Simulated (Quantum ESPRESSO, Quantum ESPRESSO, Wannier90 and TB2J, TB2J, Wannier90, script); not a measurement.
# Fe: do exchange couplings predict the energies of magnetic orders?

How well do couplings taken about one state of Fe predict the energy of another order?

Calculated with Quantum ESPRESSO, Wannier90 and TB2J; PBE, plane waves, collinear spins.

**1. The structure**

The structure is orthorhombic, space group Fmmm (No. 69). Conventional cell: a = 3.400 Å, b = 3.452 Å, c = 3.710 Å, α = 90.00°, β = 90.00°, γ = 90.00°. Nearest to Fe lie 12 Fe at 2.42 to 2.53 Å.

The cell is taken from the Materials Project. This is not the structure that the element takes at ambient conditions.

**2. The magnetic state**

Isotropic couplings come from the two spin channels of a collinear state, so this run has no spin–orbit coupling. It also sets the energy scale for the windows.

Starting order: parallel moments.

File scf.in:

```
&control
  calculation = 'scf', prefix = 'w', outdir = './tmp', pseudo_dir = './pseudo'
/
&system
  ibrav = 0, nat = 2, ntyp = 1
  ecutwfc = 77
  occupations = 'smearing', smearing = 'fd', degauss = 0.003675
  nbnd = 29
  nspin = 2
  starting_magnetization(1) = 0.262
/
&electrons
  conv_thr = 1e-09, mixing_beta = 0.4, mixing_mode = 'plain', electron_maxstep = 100
/
CELL_PARAMETERS angstrom
 1.70007537 -1.72623566 0.00000000
 1.70007537 1.72623566 0.00000000
 0.00000000 0.00000000 3.70970325
ATOMIC_SPECIES
 Fe 1.0 Fe.upf
ATOMIC_POSITIONS crystal
 Fe 0.50000000 0.50000000 0.50000000
 Fe 0.00000000 0.00000000 0.00000000
K_POINTS automatic
 9 9 6 0 0 0
```

Command:

```console
OMP_NUM_THREADS=1 mpirun -n 4 pw.x -nk 4 -in scf.in > scf.out
```

Numbers of over 12 decimals in the logs are rounded to 6 here.

The program printed:

```text
[excerpt: banner, timings and solver notes left out]
Program PWSCF v.7.5 starts
     bravais-lattice index     =            0
     lattice parameter (alat)  =       4.5785  a.u.
     unit-cell volume          =     146.9380 (a.u.)^3
     number of atoms/cell      =            2
     number of atomic types    =            1
     number of electrons       =        32.00
     number of Kohn-Sham states=           29
     kinetic-energy cutoff     =      77.0000  Ry
     charge density cutoff     =     308.0000  Ry
     scf convergence threshold =      1.0E-09
     mixing beta               =       0.4000
     number of iterations used =            8  plain     mixing
     Exchange-correlation= PBE
                           (   1   4   3   4   0   0   0)
     celldm(1)=   4.578501  celldm(2)=   0.000000  celldm(3)=   0.000000
     celldm(4)=   0.000000  celldm(5)=   0.000000  celldm(6)=   0.000000
     crystal axes: (cart. coord. in units of alat)
               a(1) = (   0.701687  -0.712485   0.000000 )
               a(2) = (   0.701687   0.712485   0.000000 )
               a(3) = (   0.000000   0.000000   1.531139 )
     reciprocal axes: (cart. coord. in units 2 pi/alat)
               b(1) = (  0.712568 -0.701769  0.000000 )
               b(2) = (  0.712568  0.701769 -0.000000 )
               b(3) = ( -0.000000  0.000000  0.653108 )
     PseudoPot. # 1 for Fe read from file:
     ./pseudo/Fe.upf
     Pseudo is Norm-conserving + core correction, Zval = 16.0
     Generated using ONCVPSP code by D. R. Hamann
     atomic species   valence    mass     pseudopotential
     Fe               16.00     1.00000     Fe( 1.00)
     Starting magnetic structure
     atomic species   magnetization
     Fe              0.262
      8 Sym. Ops., with inversion, found
   Cartesian axes
     site n.     atom                  positions (alat units)
         1        Fe     tau(   1) = (   0.7016875   0.0000000   0.7655697  )
         2        Fe     tau(   2) = (   0.0000000   0.0000000   0.0000000  )
     number of k points=   100  Fermi-Dirac smearing, width (Ry)=  0.0037
     Number of k-points >= 100: set verbosity='high' to print them.
     Dense  grid:    13437 G-vectors     FFT dimensions: (  25,  25,  40)
     Estimated max dynamical RAM per process >      55.67 MB
     Estimated total dynamical RAM >     203.00 MB
     Generating pointlists ...
     new r_m :   0.4125 (alat units)  1.8886 (a.u.) for type    1
[... cut ...]
     total energy              =    -501.32640528 Ry
     estimated scf accuracy    <       0.00000020 Ry
     total magnetization       =     4.74 Bohr mag/cell
     absolute magnetization    =     4.95 Bohr mag/cell
     iteration # 11     ecut=    77.00 Ry     beta= 0.40
     total energy              =    -501.32640545 Ry
     estimated scf accuracy    <       0.00000004 Ry
     total magnetization       =     4.74 Bohr mag/cell
     absolute magnetization    =     4.95 Bohr mag/cell
     iteration # 12     ecut=    77.00 Ry     beta= 0.40
     total energy              =    -501.32640549 Ry
     estimated scf accuracy    <          7.3E-09 Ry
     total magnetization       =     4.74 Bohr mag/cell
     absolute magnetization    =     4.95 Bohr mag/cell
     iteration # 13     ecut=    77.00 Ry     beta= 0.40
     Magnetic moment per site  (integrated on atomic sphere of radius R)
     atom   1 (R=0.413)  charge= 14.3715  magn=  2.4057
     atom   2 (R=0.413)  charge= 14.3717  magn=  2.4057
     End of self-consistent calculation
     Number of k-points >= 100: set verbosity='high' to print the bands.
     the Fermi energy is    19.6372 ev
!    total energy              =    -501.32640549 Ry
     estimated scf accuracy    <          6.6E-10 Ry
     smearing contrib. (-TS)   =      -0.00099008 Ry
     internal energy E=F+TS    =    -501.32541541 Ry
     The total energy is F=E-TS. E is the sum of the following terms:
     one-electron contribution =    -196.89035115 Ry
     hartree contribution      =     119.84425587 Ry
     xc contribution           =     -71.25017495 Ry
     ewald contribution        =    -353.02914518 Ry
     total magnetization       =     4.74 Bohr mag/cell
     absolute magnetization    =     4.95 Bohr mag/cell
     convergence has been achieved in  13 iterations
     XML data file, charge density, pseudopotentials, collected wavefunctions
     Called by init_run:
     Called by electrons:
     Called by c_bands:
     Called by *egterg:
     Called by h_psi:
                                        0.00s GPU  (    2087 calls)
     General routines
     Parallel routines
=------------------------------------------------------------------------------=
   JOB DONE.
=------------------------------------------------------------------------------=
=------------------------------------------------------------------------------=
   JOB DONE.
=------------------------------------------------------------------------------=
```

Wall time 31 s (4 MPI ranks of Arm Neoverse V1, shared host).

Read from the output:

| Item | Value |
| --- | --- |
| Fermi energy | 19.64 eV |
| magnetization | 4.74 μB |
| absolute magnetization | 4.95 μB |

Spin moment in the sphere by atom:

```
atom  spin moment in the sphere (μB)
 Fe1                            2.41
 Fe2                            2.41
```

The run ends ferromagnetic, in the typed pattern.

**3. Non-self-consistent run**

This interface needs every point of a uniform mesh, without symmetry, and many empty states for the outer window.

File nscf.in:

```
&control
  calculation = 'nscf', prefix = 'w', outdir = './tmp', pseudo_dir = './pseudo', verbosity = 'low'
/
&system
  ibrav = 0, nat = 2, ntyp = 1
  ecutwfc = 77
  occupations = 'smearing', smearing = 'fd', degauss = 0.003675
  nbnd = 46
  nspin = 2
  starting_magnetization(1) = 0.262
  nosym = .true., noinv = .true.
/
&electrons
  conv_thr = 1e-09, mixing_beta = 0.4, mixing_mode = 'plain', electron_maxstep = 100, diago_full_acc = .true.
/
CELL_PARAMETERS angstrom
 1.70007537 -1.72623566 0.00000000
 1.70007537 1.72623566 0.00000000
 0.00000000 0.00000000 3.70970325
ATOMIC_SPECIES
 Fe 1.0 Fe.upf
ATOMIC_POSITIONS crystal
 Fe 0.50000000 0.50000000 0.50000000
 Fe 0.00000000 0.00000000 0.00000000
K_POINTS crystal
144
 0.0000000000 0.0000000000 0.0000000000 0.00694444
 0.0000000000 0.0000000000 0.2500000000 0.00694444
 0.0000000000 0.0000000000 0.5000000000 0.00694444
 ... (the rest of the uniform mesh)
```

Command:

```console
OMP_NUM_THREADS=1 mpirun -n 4 pw.x -nk 4 -in nscf.in > nscf.out
```

The program printed:

```text
[excerpt: banner, timings and solver notes left out]
[banner, memory and clock lines left out]
     bravais-lattice index     =            0
     lattice parameter (alat)  =       4.5785  a.u.
     unit-cell volume          =     146.9380 (a.u.)^3
     number of atoms/cell      =            2
     number of atomic types    =            1
     number of electrons       =        32.00
     number of Kohn-Sham states=           46
     kinetic-energy cutoff     =      77.0000  Ry
     charge density cutoff     =     308.0000  Ry
[...]
new r_m :   0.4125 (alat units)  1.8886 (a.u.) for type    1
     The potential is recalculated from file :
     ./tmp/w.save/charge-density
     Starting wfcs are   20 randomized atomic wfcs +   26 random wfcs
     Band Structure Calculation
     End of band structure calculation
     Number of k-points >= 100: set verbosity='high' to print the bands.
     the Fermi energy is    19.6336 ev
     (compare with:    19.6372 eV, computed in scf)
     XML data file, pseudopotentials, collected wavefunctions
                                        0.00s GPU  (    2306 calls)
                                        0.00s GPU  (    2306 calls)
```

It took 43 s on 4 MPI ranks; 2.9 min of CPU time.

**4. The interface to Wannier90, spin up**

Overlaps and projections are written for Wannier90; the same call with spin_component = 'down' serves the other channel.

File pw2wan.in:

```
&inputpp
  outdir = './tmp', prefix = 'w', seedname = 'w_up'
  write_mmn = .true., write_amn = .true., spin_component = 'up'
/
```

Command:

```console
OMP_NUM_THREADS=1 mpirun -n 4 pw2wannier90.x -in pw2wan.in > pw2wannier90_up.out
```

The program printed:

```text
[excerpt: banner, timings and solver notes left out]
[banner, memory and clock lines left out]
     Reading nscf_save data
     ./tmp/w.save/
     IMPORTANT: XC functional enforced from input :
     Exchange-correlation= PBE
                           (   1   4   3   4   0   0   0)
     Any further DFT definition will be discarded
     Please, verify this is what you really want
     Reading collected, re-writing distributed wavefunctions
      Spin CASE ( up )
  Wannier mode is: standalone
  -----------------
  *** Reading nnkp
  -----------------
[...]
[... cut ...]
    0.000000    0.000000    0.000000  2  4  1    1.000000
    0.000000    0.000000    0.000000  2  5  1    1.000000
  Reading data about k-point neighbours
  All neighbours are found
  Opening pp-files
  *** Compute  A projections
  Number of local k points =      288
  AMN calculated
  ---------------
  *** Compute  M
  ---------------
  Number of local k points =      288
  MMN calculated
  *** Orbital terms are not computed
  *** SHC terms are not computed
  ----------------
  *** Write bands
  ----------------
  *** Plot info is not printed
  *** Parity info is not printed
  ------------
  *** Stop pp
  ------------
     Internal routines:
     Internal routines:
```

It took 16 s on 4 MPI ranks; 65 s of CPU time.

**5. Wannier90, spin up**

Wannier90 first disentangles the subspace, then fixes the gauge.

File w_up.win:

```
num_wann = 18
num_bands = 38
exclude_bands = 1-8
dis_win_max = 70.87
dis_froz_max = 22.64
dis_num_iter = 200
dis_conv_tol = 1e-7
dis_mix_ratio = 0.8
num_iter = 100
conv_tol = 1e-6
conv_window = 4
num_print_cycles = 50
guiding_centres = true
write_hr = true
write_xyz = true
begin projections
f=0.500000,0.500000,0.500000:s;p;d
f=0.000000,0.000000,0.000000:s;p;d
end projections
begin unit_cell_cart
ang
 1.70007537 -1.72623566 0.00000000
 1.70007537 1.72623566 0.00000000
 0.00000000 0.00000000 3.70970325
end unit_cell_cart
begin atoms_frac
Fe 0.50000000 0.50000000 0.50000000
Fe 0.00000000 0.00000000 0.00000000
end atoms_frac
mp_grid = 6 6 4
begin kpoints
 0.0000000000 0.0000000000 0.0000000000
 0.0000000000 0.0000000000 0.2500000000
 0.0000000000 0.0000000000 0.5000000000
 ... (the rest of the uniform mesh)
end kpoints
```

Command:

```console
OMP_NUM_THREADS=1 mpirun -n 4 wannier90.x w_up > wannier90_up.out
```

The program printed:

```text
[excerpt: banners, tables of k-points and intermediate centres left out]
                                    SYSTEM
                                    ------
                              Lattice Vectors (Ang)
                    a_1     1.700075  -1.726236   0.000000
                    a_2     1.700075   1.726236   0.000000
                    a_3     0.000000   0.000000   3.709703
                   Unit Cell Volume:      21.77396  (Ang^3)
                        Reciprocal-Space Vectors (Ang^-1)
                    b_1     1.847914  -1.819909   0.000000
[...]
 All done: wannier90 exiting
```

This step gave:

| Quantity | Value |
| --- | --- |
| gauge-invariant spread | 9.961 Å² |
| diagonal spread | 0 Å² |
| off-diagonal spread | 6.105 Å² |
| total spread | 16.07 Å² |

Interpolated by postw90 (geninterp) along a path through the zone, the model misses the run's bands near the Fermi energy by 11 meV r.m.s. (96 meV at most).

**6. Wannier90, spin down**

w_dn.win is the same file as w_up.win; the overlaps are those of the other spin channel.

Command:

```console
OMP_NUM_THREADS=1 mpirun -n 4 wannier90.x w_dn > wannier90_dn.out
```

The program printed:

```text
[excerpt: banners, tables of k-points and intermediate centres left out]
                                    SYSTEM
                                    ------
                              Lattice Vectors (Ang)
                    a_1     1.700075  -1.726236   0.000000
                    a_2     1.700075   1.726236   0.000000
                    a_3     0.000000   0.000000   3.709703
                   Unit Cell Volume:      21.77396  (Ang^3)
                        Reciprocal-Space Vectors (Ang^-1)
                    b_1     1.847914  -1.819909   0.000000
[...]
 All done: wannier90 exiting
```

Numbers from this step:

* gauge-invariant spread: 10.31 Å²
* diagonal spread: 0 Å²
* off-diagonal spread: 6.533 Å²
* total spread: 16.85 Å²

Interpolated by postw90 (geninterp) along a path through the zone, the model misses the run's bands near the Fermi energy by 13 meV r.m.s. (57 meV at most).

**7. Couplings by TB2J, mesh 9×9×7**

TB2J builds Green's functions from the two spin models and rotates the on-site exchange splitting of each magnetic atom.

Command:

```console
OMP_NUM_THREADS=1 wann2J.py --posfile POSCAR --efermi 19.6372 --kmesh 9 9 7 --elements Fe --prefix_up w_up --prefix_down w_dn --emin -10.0 --nz 60 --rcut 8 --np 1 --output_path TB2J_results > tb2j.out
```

The program printed:

```text
TB2J version 0.9.22
Copyright (C) 2018-2026  TB2J group.
This software is distributed with the 2-Clause BSD License, without any warranty. For more details, see the LICENSE file delivered with this software.
Reading atomic structure from file ./POSCAR.
Reading Wannier90 hamiltonian: spin up.
Reading Wannier90 hamiltonian: spin down.
Starting to calculate exchange.
Using CPU for calculation.
starting to prepare eigenvalues and eigenvectors for 567 k-points...
Finished preparing eigenvalues and eigenvectors.
starting to prepare eigenvalues and eigenvectors for 567 k-points...
Finished preparing eigenvalues and eigenvectors.
A gap is found at -9.390705, set emin to it.
Green's function Calculation started.
All calculation finished. The results are in TB2J_results directory.
```

The first shells (meV; mean, least and largest); the sums below use all pairs:

```
 pair  distance (Å)  pairs    mean   least  largest
Fe-Fe         2.423      8    14.8    14.8     14.8
Fe-Fe         2.516      8  -0.218  -0.248   -0.189
Fe-Fe         2.534      8  -0.608   -0.61   -0.605
Fe-Fe         3.400      4    5.01    5.01     5.01
Fe-Fe         3.452      4    2.41    2.41     2.41
Fe-Fe         3.710      4    3.54    3.54     3.54
Fe-Fe         4.240     16   -2.63   -2.65    -2.62
Fe-Fe         4.272     16   -2.83   -2.84    -2.82
```

(Part 1 of 2 ends here.)

[Logs and program files are shortened in this print: banners, set-up blocks, solver, clock and traceback lines can be left out without a mark of their own.]

[Logs are printed without paths, hosts, clocks, repeated set-up lines and the standing remarks that a program may print on its own settings, such as how far it seeks lower states.]

[Hosts, paths, dates, database ids (printed as entryN), source tags and the programs' standing remarks are cut or masked in the printed files.]

[Where a cell is said to come from a database of computed structures, the database is the Materials Project.]

[Lattice constants of own cells that a recipe calls measured were typed without a cited source.]
